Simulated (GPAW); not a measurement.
**ZnS: convergence and level of theory in optics**

Aim: to see which settings the spectrum of ZnS depends on, and what each costs. The cell comes from an older database entry, whose edges can differ from later determinations, mostly by under a per cent.

Calculated with GPAW 26.7.0; DFT, PBE, plane-wave PAW (GPAW data sets), scalar-relativistic, RPA, optical limit.

This is a report of a sequence of runs, with most program output left out.

The database entry behind the starting cell differs from later determinations by our own check (about 0.1 % short), so it need not match the best structure at ambient conditions.

## (1) The starting structure

The structure is cubic, space group F-43m (No. 216). Conventional cell: a = 5.404 Å, b = 5.404 Å, c = 5.404 Å, α = 90.00°, β = 90.00°, γ = 90.00°. Nearest to Zn lie 4 S at 2.34 Å. Nearest to S lie 4 Zn at 2.34 Å. Farther neighbours and most contacts between anions are not listed.

## (2) Ground state

The self-consistent density comes first; it also tells whether there is a gap, which decides the occupations and the need for a Drude term.

This step: DFT, PBE, plane-wave PAW (GPAW data sets), scalar-relativistic, ground state (GPAW 26.7.0).

Contents of gs.py:

```python
from ase import Atoms
from ase.dft.bandgap import bandgap
from gpaw import GPAW, PW, FermiDirac

atoms = Atoms(['Zn', 'S'],
              cell=[[0.000000000000, 2.702000000000, 2.702000000000],
                    [2.702000000000, 0.000000000000, 2.702000000000],
                    [2.702000000000, 2.702000000000, 0.000000000000]],
              scaled_positions=[[0.750000000000, 0.750000000000, 0.750000000000],
                                [0.000000000000, 0.000000000000, 0.000000000000]],
              pbc=[True, True, True])
atoms.calc = GPAW(mode=PW(500), xc='PBE', kpts={'size': (7, 7, 7), 'gamma': True},
                  occupations=FermiDirac(0.05), maxiter=150, txt='gs.txt')
print('energy (eV)', atoms.get_potential_energy())
print('Fermi level (eV)', atoms.calc.get_fermi_level())
print('valence electrons', atoms.calc.get_number_of_electrons())
print('gap (eV)', bandgap(atoms.calc, output=None)[0])
print('direct gap (eV)', bandgap(atoms.calc, direct=True, output=None)[0])
atoms.calc.write('gs.gpw')
```

Launch:

```
$ OMP_NUM_THREADS=1 python gs.py
```

Wall time 7.9 s (1 thread of Arm Neoverse N1, shared host); peak memory 0.13 GiB.

Numbers from this step:

| Property | Result |
| --- | --- |
| energy | -6.915 eV |
| Fermi energy | 4.698 eV |
| gap on the k-mesh | 2.105 eV |
| direct gap on the mesh | 2.105 eV |
| electrons | 18 |

There is a gap, 2.11 eV on this mesh (points off the mesh can give less), so no carriers' term is needed.

## (3) Bands for the response

At the fixed density, many empty bands are solved on the mesh of the response, since the spectrum sums over them.

This step: DFT, PBE, plane-wave PAW (GPAW data sets), scalar-relativistic, bands at fixed density (GPAW 26.7.0).

Contents of nscf.py:

```python
from ase.dft.bandgap import bandgap
from gpaw import GPAW, FermiDirac

calc = GPAW('gs.gpw').fixed_density(kpts={'size': (11, 11, 11), 'gamma': True}, nbands=36, convergence={'bands': 30},
                                    occupations=FermiDirac(0.001), txt='nscf.txt')
print('gap (eV)', bandgap(calc, output=None)[0])
print('direct gap (eV)', bandgap(calc, direct=True, output=None)[0])
print('top band over the Fermi level (eV)', min(calc.get_eigenvalues(kpt=k)[29] for k in range(len(calc.get_ibz_k_points()))) - calc.get_fermi_level())
calc.write('full.gpw', mode='all')
```

Launch:

```
$ OMP_NUM_THREADS=1 python nscf.py
```

The job ended after 57 s (1 thread; peak memory 0.18 GiB).

## (4) Dielectric function, RPA

Transitions between filled and empty bands, summed over the zone, give the optical response, so mesh, band count and broadening shape it.

The induced potential is part of this response.

This step: DFT, PBE, plane-wave PAW (GPAW data sets), scalar-relativistic, RPA, optical limit (GPAW 26.7.0).

Contents of df.py:

```python
from gpaw.response.df import DielectricFunction

df = DielectricFunction('full.gpw', frequencies={'type': 'nonlinear', 'domega0': 0.03, 'omega2': 8},
                        ecut=60,
                        eta=0.2,
                        nbands=30,
                        txt='df.txt')
for direction in ['x']:
    df.get_dielectric_function(xc='RPA', direction=direction, filename=f'df_{direction}.csv')
```

Launch:

```
$ OMP_NUM_THREADS=1 python df.py
```

It took 9.2 s on 1 thread; peak memory 0.27 GiB.

Read-outs, printed or worked out from the files:

| Property | Result |
| --- | --- |
| electronic dielectric constant ε∞, mean over x, y and z (by symmetry where fewer were run) | 5.594 |
| main peak of Im epsilon, first axis | 5.972 eV |

Values under the direct gap are tails of Lorentzian lines. Im ε, E ∥ x against photon energy; read off at these points:

photon energy (eV), Im ε, E ∥ x and a bar:
```
      0.0       0.00 
      1.0       0.08 
      2.0       0.48 ##
      3.0       1.33 ####
      4.0       4.09 #############
      4.7       6.00 ###################
      5.0       5.05 ################
      6.0       9.28 ##############################
      7.0       4.89 ################
      8.0       5.95 ###################
      9.0       3.59 ############
     10.0       2.38 ########
     11.0       2.17 #######
     12.0       1.64 #####
     13.0       1.35 ####
     14.0       1.14 ####
     15.0       0.69 ##
     16.0       0.59 ##
     17.0       0.43 #
     18.0       0.47 ##
     19.0       0.46 #
     20.0       0.42 #
     21.0       0.37 #
```

The most distinct maxima of the Im ε, E ∥ x lie at 5.97 and 7.97 eV, the highest at 5.97 eV. 

## (5) ALDA kernel

ALDA on top of RPA lets exchange and correlation respond too.

This step: DFT, PBE, plane-wave PAW (GPAW data sets), scalar-relativistic, linear-response TDDFT with the ALDA kernel, optical limit (GPAW 26.7.0).

df.py, as its differences from that of step 4:

```diff
@@ -8,2 +8,2 @@
 for direction in ['x']:
-    df.get_dielectric_function(xc='RPA', direction=direction, filename=f'df_{direction}.csv')
+    df.get_dielectric_function(xc='ALDA', direction=direction, filename=f'df_{direction}.csv')
```

Launch:

```
$ OMP_NUM_THREADS=1 python df.py
```

It took 11 s on 1 thread; peak memory 0.5 GiB.

Numbers from this step:

* electronic dielectric constant ε∞, mean over x, y and z (by symmetry where fewer were run): 5.865
* main peak of Im epsilon, first axis: 5.947 eV

The runs together. The Im ε by photon energy; read off at these points:

```csv
photon energy (eV),base run,ALDA kernel
0.00,0,0
0.50,0.0342,0.0370
1.00,0.0770,0.0833
1.50,0.153,0.165
2.00,0.479,0.511
2.50,0.804,0.868
3.00,1.33,1.45
3.50,2.02,2.24
4.00,4.09,4.55
4.50,5.12,5.78
4.70,6.00,6.62
5.00,5.05,5.55
5.50,6.75,7.53
6.00,9.28,9.99
6.50,8.97,9.01
7.00,4.89,4.98
7.50,5.54,5.91
8.00,5.95,6.18
8.50,4.58,4.68
9.00,3.59,3.60
9.50,3.19,3.19
10.00,2.38,2.45
10.50,2.43,2.53
11.00,2.17,2.13
11.50,1.78,1.75
12.00,1.64,1.65
12.50,1.53,1.48
13.00,1.35,1.31
13.50,1.05,1.01
14.00,1.14,1.09
14.50,0.831,0.777
15.00,0.689,0.649
15.50,0.592,0.576
16.00,0.587,0.559
16.50,0.497,0.474
17.00,0.432,0.427
17.50,0.448,0.451
18.00,0.469,0.461
18.50,0.442,0.441
19.00,0.457,0.450
19.50,0.508,0.495
20.00,0.418,0.387
20.50,0.384,0.365
21.00,0.374,0.357
21.50,0.305,0.292
```

ε∞ goes from 5.59 to 5.87 and the main peak goes from 5.97 to 5.95 eV, at about the same cost with the bands' step included (this step alone took 11 s, against 9.2 s).

## (6) Summary of results

| Property | Result |
| --- | --- |
| electronic dielectric constant ε∞, mean over x, y and z (by symmetry where fewer were run) (RPA) | 5.59 |
| main peak of Im epsilon, first axis | 5.97 eV |

What this shows: ε∞ moves in “ALDA kernel” (+5 %). On the mesh the gap is 2.11 eV and the least direct gap 2.11 eV. In the base spectrum excitons and phonon-assisted transitions are missing; PBE gaps are as a rule too small, which pulls the onset down and ε∞ up. The sum runs over mesh points, so small or evenly spaced maxima can still be ripples of the mesh. In this version of GPAW the matrix elements of the optical limit are incomplete, which can lower ε − 1 by up to a tenth where first-row anions or d states rule, and shift it by more in d metals.

[Machine, clock and banner lines and Python warnings are left out of the logs.]

[Logs are printed without paths, hosts, clocks, repeated set-up lines and the standing remarks that a program may print on its own settings, such as how far it seeks lower states.]

[Hosts, paths, dates, database ids (printed as entryN), source tags and the programs' standing remarks are cut or masked in the printed files.]
